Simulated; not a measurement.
Records of electronic-structure calculations.

```
Tc of ScAl3 (Pm-3m) from its phonons
1.0
     4.10636    0.00000    0.00000
     0.00000    4.10636    0.00000
     0.00000    0.00000    4.10636
Sc Al
1 3
Direct
  0.00000 0.00000 0.00000
  0.50000 0.00000 0.50000
  0.00000 0.50000 0.50000
  0.50000 0.50000 0.00000
# method: DFT PBE, scalar-relativistic, plane waves, PAW
# program: unnamed code
# settings of one run: cutoff 420 eV, 6×6×6 k-mesh, Methfessel-Paxton occupations, smearing width 0.2 eV, 12×12×12 scattering mesh, 2×2×2 q-mesh
# cost: 6 runs, 4.8 min in all on 4 threads of Arm Neoverse V2, shared host (the runs of this entry)
# notes: The program’s warnings: eigensolver not converged. The resistivity is not converged: the component that moves most changes by 19 % between the two finest meshes at 300 K. By the run’s own test λ is not converged in the fine mesh: it moves by 10 % between the two finest, and by up to 105 % in the other runs. The run’s transport test calls it not converged in the mesh; ρ(300 K) moves by 19 % in the component that moves most. μ* is a typed number, phonons are harmonic, and spin fluctuations are left out; with λ this near or under μ*(1 + 0.62 λ), the formulas give Tc only to its order of magnitude, or none.
# meshes: q 2×2×2, k 6×6×6, scattering 12×12×12
# coupling constant λ: 0.214
# log mean phonon energy ħω_log: 28.0 meV
```

[Logs are printed without paths, hosts, clocks, repeated set-up lines and the standing remarks that a program may print on its own settings, such as how far it seeks lower states.]

[Hosts, paths, dates, database ids (printed as entryN), source tags and the programs' standing remarks are cut or masked in the printed files.]
